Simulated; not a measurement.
**Formation energy and levels of the substitutional impurity B_C in SiC (P6_3mc)**

Aim: at which Fermi levels does B_C in SiC (P6_3mc) change its charge? The model is a cell of 108 host atoms with 1 C taken out and 1 B put in.

Main program and level: unnamed code; place-levels on r2SCAN runs: charge-transition levels and formation energies with image-charge correction and potential alignment at the atomic sites; PAW set soft_1.

**Measured values to reproduce.**

For SiC, 6H (bulk crystal, literature), “Charge spill-out and work function of few-layer graphene on SiC(0001)” (2018, arxiv:1806.04908) quotes earlier work: band gap (indirect gap, experimental literature value) 3.03 eV [Literature value cited in passing in the theory part; temperature and measurement method …].

Report form: the programs' logs are mostly left out.

**1. Starting point**

The cell holds 108 atoms: 54 Si, 53 C and 1 B. Cell: a = 9.236 Å, b = 9.236 Å, c = 15.108 Å, α = 90.0°, β = 90.0°, γ = 120.0°. It derives from SiC (space group P6_3mc). Nearest the centre at fractional (0.556, 0.444, 0.542): B59 at 0.00 Å, Si89 at 1.89 Å, Si53 at 1.89 Å, Si101 at 1.89 Å, Si51 at 1.89 Å, C23 at 3.08 Å, C47 at 3.08 Å, C11 at 3.08 Å.

Screening for the image-charge correction: ε∞ = (7.09, 7.09, 7.35), ε0 = (10.43, 10.43, 10.95), computed on the host (DFPT, PBEsol, on the r2SCAN cell), and a cell off the functional's own equilibrium shifts the ionic part.

The cell's shortest repeat is 9.2 Å.

**2. Charge states**

A transition level is the Fermi level at which two charge states cost the same, so each charge needs its own total energy, at its own relaxed structure.

Each atom starts 0.05 Å or so off its site in a random direction: a symmetric start keeps its symmetry, and would miss off-centre moves and Jahn–Teller distortions. Forces are taken at one point at (¼, ¼, ¼). The cell holds 1 electron more than the neutral one, with a uniform background that keeps it neutral on the whole.

The sampling was tested on the host first: at the k-points planned (1x1x1 shifted 0.25 0.25 0.25) its energy lies -0.041 eV an atom from the dense-mesh value, a large miss, so this sampling is coarse for the host.

One state's input; the others differ in charge, spin, start and seed, and in occupations where the table says so.

qm1.relax/input.yaml

```yaml
crystal:
  lattice:
    - [3.07866498, 0.0, 0.0]
    - [-1.53933249, 2.66620208, 0.0]
    - [0.0, 0.0, 15.1078644]
  atoms:
    - { symbol: Si, position: [0.33333333, 0.66666667, 0.8329854] }
    - { symbol: Si, position: [0.66666667, 0.33333333, 0.3329854] }
    - { symbol: Si, position: [0.66666667, 0.33333333, 0.66650102] }
    - { symbol: Si, position: [0.33333333, 0.66666667, 0.16650102] }
    - { symbol: Si, position: [0.0, 0.0, 0.49972248] }
    - { symbol: Si, position: [0.0, 0.0, 0.99972248] }
    - { symbol: C, position: [0.0, 0.0, 0.87436694] }
    - { symbol: C, position: [0.0, 0.0, 0.37436694] }
    - { symbol: C, position: [0.33333333, 0.66666667, 0.70799668] }
    - { symbol: C, position: [0.66666667, 0.33333333, 0.20799668] }
    - { symbol: C, position: [0.66666667, 0.33333333, 0.54152848] }
    - { symbol: C, position: [0.33333333, 0.66666667, 0.04152848] }
  supercell: [3, 3, 1]
  defects: [{ substitution: { at: 58, symbol: B } }]
total_charge: -1
basis:
  ecutwfc: 500
  xc_grid: 2
hamiltonian:
  xc: r2scan
  pseudopotentials: { kind: paw, paw: { folder: soft_1 } }
kpoints:
  mp_grid: { grid: [1, 1, 1], shift: [0.25, 0.25, 0.25] }
scf:
  occupations: { method: fixed }
  max_iter: 80
output:
  forces: true
  charged_corrections:
    epsilon: [7.09, 7.09, 7.35]
    static_epsilon: [10.43, 10.43, 10.95]
relax:
  f_tol: 0.02
  max_steps: 80
  random_displacement: { amplitude: 0.05, seed: 108 }
checkpoint:
  write: "../qm1.relax.run"
  compress: false
  write_wavefunctions: true
  write_every: 100000
```

The run is started by

```sh
> dft run input.yaml --threads 4 --pin off --max-ram 15073MiB --backend cpu --events-out ev --progress --plain --runs-dir out
```

Defect states can disperse in a cell of this size, so the energy is taken again at a 2×2×2 shifted mesh, on the relaxed structure.

The run of this state that the levels use, under r2SCAN:

qm1.point/input.yaml

```yaml
crystal:
  checkpoint: "../qm1.relax.run"
  host: checkpoint
total_charge: -1
basis:
  ecutwfc: 500
  xc_grid: 2
hamiltonian:
  xc: r2scan
  pseudopotentials: { kind: paw, paw: { folder: soft_1 } }
kpoints:
  mp_grid: { grid: [2, 2, 2], shift: [0.5, 0.5, 0.5] }
scf:
  occupations: { method: fermi_dirac, width: 0.01 }
  max_iter: 80
output:
  forces: true
  eigenvalues: true
  charged_corrections:
    epsilon: [7.09, 7.09, 7.35]
    static_epsilon: [10.43, 10.43, 10.95]
    defect_position: [0.555556, 0.444444, 0.541528]
  eigenstates: { localisation: true }
  populations: true
  band_densities: [{ bands: [v1, v1] }, { bands: [c1, c1] }]
  write_density: true
  write_potential: true
  volumetric_format: npy
checkpoint:
  read: "../qm1.relax.run"
  write: "../qm1.point.run"
  compress: false
  write_wavefunctions: false
  write_every: 100000
```

Relaxations under r2SCAN at one point at (¼, ¼, ¼); times on 4 threads of Intel Xeon Platinum 8259CL at 2.50GHz (Skylake/Cascade Lake), shared host:

```csv
charge,moment (μB),occupations,outcome,steps,largest displacement against the far atoms (Å),time
−1,0,fixed,converged,6,0.03,3.2 min
0,1,fixed,converged,6,0.06,9.2 min
+1,0,fixed,converged,17,0.12,10 min
+1,2,fixed,converged,6,0.10,11 min
```

Single points under r2SCAN at a 2×2×2 shifted mesh; times on 4 threads of Intel Xeon Platinum 8259CL at 2.50GHz (Skylake/Cascade Lake), shared host:

| charge | moment (μB) | occupations | outcome | time |
| --- | --- | --- | --- | --- |
| −1 | 0 | fermi-dirac | converged | 3.8 min |
| 0 | 1 | fermi-dirac | converged | 13 min |
| +1 | 0 | fermi-dirac | converged | 3.6 min |
| +1 | 2 | fermi-dirac | converged | 11 min |

Distances (Å) from B59 to the nearest atoms after relaxation with r2SCAN:

```
charge  moment (μB)       1.       2.       3.       4.      5.      6.
    −1            0  Si 1.90  Si 1.90  Si 1.90  Si 1.91  C 3.10  C 3.10
     0            1  Si 1.92  Si 1.93  Si 1.93  Si 2.00  C 3.05  C 3.05
    +1            0  Si 1.92  Si 1.93  Si 1.95  Si 2.07  C 2.99  C 3.01
    +1            2  Si 1.94  Si 1.95  Si 2.00  Si 2.00  C 3.06  C 3.07
```

**3. Placing the levels, r2SCAN**

A charged cell interacts with its images and the background, and its potential has another zero than the host's. place-levels removes the first by a point-charge model, screened by the static dielectric constant since the ions have relaxed around the charge, and the second by comparing potentials at atoms far from the defect.

The host is a run of the defect-free crystal in the same cutoffs, grids and k-points, so that basis and sampling errors cancel in part in the differences. The host is run in a cell of 12 atoms on a matching mesh. Its band edges are searched through the zone by a band path, so the gap is smaller than, or equal to, that on the mesh. Chemical potentials are energies per atom of C (diamond) and B (alpha-rhombohedral (B12)), run with the same functional and cutoff. Carbon is taken as diamond, which semilocal functionals can put about 0.1 eV an atom over graphite.

levels.point.yaml

```yaml
host:
  run: host.point.run
states: [qm1.point.run, q0_M1.point.run, qp1.point.run, qp1_M2.point.run]
geometry_from:
  qm1.point.run: qm1.relax.run
  q0_M1.point.run: q0_M1.relax.run
  qp1.point.run: qp1.relax.run
  qp1_M2.point.run: qp1_M2.relax.run
  host.point.run: host.relax.run
chemical_potentials:
  C:
    energy: -251.553391
    dataset: "<sha256 of the dataset>"
  B:
    energy: -156.554104
    dataset: <sha256 of the dataset>
epsilon: [7.09, 7.09, 7.35]
static_epsilon: [10.43, 10.43, 10.95]
vertical:
  - { from: qm1.point.run, to: qm1.point_neutral.run }
  - { from: qp1.point.run, to: qp1.point_neutral.run }
  - { from: qp1_M2.point.run, to: qp1_M2.point_neutral.run }
```

The run is started by

```sh
> dft place-levels levels.point.yaml -- --threads 4 --pin off --max-ram 15073MiB
```

Elapsed: 1 s, on 4 threads of Intel Xeon Platinum 8259CL at 2.50GHz (Skylake/Cascade Lake), shared host.

Levels between the charges placed, in eV above the valence top:

|  | gap (eV) | (+1/0) | (0/−1) |
| --- | --- | --- | --- |
| r2SCAN | 2.37 | -0.09 | 0.34 |

Corrections by state:

```
charge  moment (μB)  image terms and alignment (eV)  band filling (eV)                                  ε used  over the lowest of its charge, as the program ranks them, band filling apart (eV)
    +1          2.0                           0.096             -0.006  principal values (10.43, 10.43, 10.95)                                                                              0.000
     0          1.0                           0.000                  -                                       -                                                                              0.000
    −1          0.0                           0.173                  -  principal values (10.43, 10.43, 10.95)                                                                              0.000
    +1          0.0                           0.082                  -  principal values (10.43, 10.43, 10.95)                                                                              0.083
```

The charged structures listed were also run neutral, and place-levels reads from each pair, by the potential or the spins, how wide the charge is by which they differ; that can be the carrier of either run.

```
charge  rms radius (Å)  spread where it is widest against the cell (Å)  wide from (Å)  reading
    +1             3.6                                            1.87           1.39     wide
    −1             3.5                                            1.95           1.39     wide
```

The neutral runs of these pairs need not share the spin of the lowest neutral state, and very wide values only mean spread over the cell.

From the program's caveats on the states, each cut to its opening words:

- charge +1 (2 μB), −1: it parts from the run at its places by a charge that spreads by about 1.9 Å along one vector (1.4 Å or more is wide), by its potential at epsilon [7.09, 7.09, [...]
- charge +1 (2 μB): a band-filling correction moves a carrier to the host's band edge, which changes its energy by -0.006 eV
- charge +1 (2 μB): the host's ions (past the first shell or, of a walk that freed a part, those that it held) aren't shown at rest: they stand up to 0.037 Å off their sites, 0.99 [...]
- charge +1 (2 μB), 0 (1 μB): flagged: stability check not made
- charge +1: it parts from the run at its places by a charge that spreads by about 1.5 Å along one vector (1.4 Å or more is wide), by the spins about the atoms, where the [...]
- charge +1: the host's ions (past the first shell or, of a walk that freed a part, those that it held) aren't shown at rest: they stand up to 0.054 Å off their sites, 1.15 [...]
- charge +1: its sublattices stand up to 0.0189 Å off the host's, which by the two runs' forces adds about +0.03 eV to its energy against the host's, and moves the band [...]

The host's formation energy from the elements is -0.356 eV per atom; it sets how far the chemical potentials can move.

Limit set by the element alone; other compounds of these elements are not counted. Chemical potentials from the elements' reference states: C 0.00 eV, Si -0.71 eV, B 0.00 eV. Formation energies (C-rich), with the Fermi level at the valence top and at the conduction bottom (gap 2.37 eV):

| charge | at valence top (eV) | at conduction bottom (eV) | correction included (eV) |
| --- | --- | --- | --- |
| +1 | 2.85 | 5.22 | 0.09 |
| 0 | 2.76 | 2.76 | 0.00 |
| −1 | 3.09 | 0.72 | 0.17 |

```tsv
Fermi level (eV)	lowest formation energy (eV)
0.00	2.76
0.22	2.76
0.43	2.66
0.65	2.45
0.86	2.23
1.08	2.02
1.29	1.80
1.51	1.58
1.72	1.37
1.94	1.15
2.15	0.94
2.37	0.72
```

Limit set by the element alone; other compounds of these elements are not counted. Chemical potentials from the elements' reference states: Si 0.00 eV, C -0.71 eV, B 0.00 eV. Formation energy by charge state (Si-rich; gap 2.37 eV):

```
charge  at valence top (eV)  at conduction bottom (eV)  correction included (eV)
    +1                 2.13                       4.50                      0.09
     0                 2.04                       2.04                      0.00
    −1                 2.38                       0.01                      0.17
```

```csv
Fermi level (eV),lowest formation energy (eV)
0.00,2.04
0.22,2.04
0.43,1.95
0.65,1.73
0.86,1.52
1.08,1.30
1.29,1.09
1.51,0.87
1.72,0.66
1.94,0.44
2.15,0.23
2.37,0.01
```

**4. Effect of the sampling**

The relaxations' own energies give the levels at their sampling, for comparison.

levels.relax_mesh.yaml

```yaml
host:
  run: host.relax.run
states: [qm1.relax.run, q0_M1.relax.run, qp1.relax.run, qp1_M2.relax.run]
chemical_potentials:
  C:
    energy: -251.553391
    dataset: "<sha256 of the dataset>"
  B:
    energy: -156.554104
    dataset: <sha256 of the dataset>
```

The run is started by

```sh
> dft place-levels levels.relax_mesh.yaml -- --threads 4 --pin off --max-ram 15073MiB
```

It took 0.28 s on 4 threads.

Levels between neighbouring charges, in eV above the valence top:

|  | gap (eV) | (+1/0) | (0/−1) |
| --- | --- | --- | --- |
| one point at (¼, ¼, ¼) | 2.38 | -0.13 | 0.35 |
| a 2×2×2 shifted mesh | 2.37 | -0.09 | 0.34 |

Going from one point at (¼, ¼, ¼) to a 2×2×2 shifted mesh moves the levels that carry no band-filling term by up to 0.02 eV and formation energies against the elements by up to 0.05 eV; band-filling terms, which differ between samplings, are in these energies.

**5. Results**

| Quantity | Value |
| --- | --- |
| gap of the host | 2.37 eV (r2SCAN) |
| level (plus 1/0) | 0.09 eV below the valence top (-0.10 eV above the valence top without the band-filling term) |
| level (0/minus 1) | 0.34 eV above the valence top |
| lowest of the charges placed, just above the valence top (0.02 eV) | 0 |
| lowest of the charges placed, just below the conduction bottom (0.02 eV) | −1 |
| lowest formation energy at mid-gap of the charges run, C-rich | 1.91 eV |
| lowest formation energy at mid-gap of the charges run, Si-rich | 1.19 eV |

Of the charges placed (−1, 0 and +1), the lowest changes at 0.34 eV (0/−1) above the valence top, in a gap of 2.37 eV. Charges below −1 were not placed, so these runs say nothing of levels that involve them. States placed: +1 at 2 μB and 0 μB; 0 at 1 μB; −1 at 0 μB. Other spin states or structures, where not listed, weren't placed. B is taken at its element; compounds, which aren't counted here, bound the chemical potentials and would shift these formation energies. Going from one point at (¼, ¼, ¼) to a 2×2×2 shifted mesh moves the levels that carry no band-filling term by up to 0.02 eV and formation energies against the elements by up to 0.05 eV; band-filling terms, which differ between samplings, are in these energies. Keep in mind: r2SCAN makes the gap too small and tends to spread out bound carriers; force components of up to 0.66 eV/Å remain in a run at the final settings.

Calculation against experiment:

| quantity | measured | r2SCAN |
| --- | --- | --- |
| band gap (least gap of the host) (eV) | 3.03 | 2.37 (-0.66 eV) |

Measured values from arxiv:1806.04908 (2018).

Verdict: The band gap is off by -0.66 eV: a clear miss. Local and semilocal functionals usually give gaps below the measured ones. Zero-point and thermal motion shift the measured gap.

[Logs are printed without paths, hosts, clocks, repeated set-up lines and the standing remarks that a program may print on its own settings, such as how far it seeks lower states.]

[Hosts, paths, dates, database ids (printed as entryN), source tags and the programs' standing remarks are cut or masked in the printed files.]

[Where a table of states has a column of steps, it counts the stored structures, which are thinned; the runs took as many ionic steps or more.]

[A defect's name tells the site on which it was built; relaxed atoms can leave that site.]

[For some hosts the program warned that the k-mesh of the response run may be too coarse for force constants and the static dielectric constant; such warnings are not shown here.]
